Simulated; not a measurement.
KTaO3 (Pm-3m): refractive index against wavelength

The refractive index of KTaO3 (Pm-3m) below the direct gap (2.83 eV on the mesh) is read from one computed spectrum, n = √(Re ε).

Symmetry: Pm-3m, No. 221, cubic system. The conventional cell has a = 3.988 Å, b = 3.988 Å, c = 3.988 Å, α = 90.00°, β = 90.00°, γ = 90.00°. Ta on site a has 6 O at 1.99 Å as nearest neighbours. Around K on site b lie 12 O at 2.82 Å. O on site d is surrounded by 2 Ta at 1.99 Å.

Method: PBE, independent particles, k-mesh 6×6×6 with interpolation inside its cells, Gaussian parameter 0.1 eV.

Launch of the response step: `dft run input.yaml --threads 4 --pin off --max-ram 8192MiB --backend cpu --events-out ev --progress --plain --runs-dir out`. The run took 8 s, on 4 threads of Intel(R) Xeon(R) Platinum 8488C (Sapphire Rapids), with other jobs on the host.

| wavelength (nm) | photon energy E (eV) | n |
| --- | --- | --- |
| 2000 | 0.620 | 2.3487 |
| 1550 | 0.800 | 2.3569 |
| 1310 | 0.946 | 2.3654 |
| 1064 | 1.165 | 2.3813 |
| 850 | 1.459 | 2.4099 |
| 700 | 1.771 | ? |
| 633 | 1.959 | 2.4852 |

In the single-oscillator model n² − 1 = E₀E_d/(E₀² − E²), so 1/(n² − 1) = E₀/E_d − E²/(E₀E_d) is linear in E².

Working, on the rows shown:

| x = E² (eV²) | y = 1/(n² − 1) |
| --- | --- |
| 0.384302 | 0.221416 |
| 0.639837 | 0.21954 |
| 0.895757 | 0.217622 |
| 1.35784 | 0.214106 |
| 2.12762 | 0.208003 |
| 3.83641 | 0.193191 |

Means: x̄ = 1.5403, ȳ = 0.21231. Σ(x − x̄)(y − ȳ) = -0.06722, Σ(x − x̄)² = 8.213. Slope = -0.06722 / 8.213 = -0.008184; intercept = ȳ − slope · x̄ = 0.22492. Turned back into n, the line misses the rows shown by at most 0.0024.

Question: Predict the last column of the withheld row from the fit.

Answer: At x = 3.1372 the line gives y = 0.19924, that is 2.4534. The run gave 2.4521, so the interpolation is off by 0.0013, 0.9 % of the range in the table.

Refitted with all rows, the slope is -0.008152 and the intercept 0.2249. These give E₀ = √(intercept/−slope) = 5.25 eV and E_d = E₀/intercept = 23.4 eV; E₀ is 1.9 times the direct gap. The electronic limit at long wavelengths, without lattice vibrations, is n = √(1 + 1/intercept) = 2.334. Excitons are left out and so are local fields; PBE gaps are as a rule too small. Spin-orbit coupling is left out.
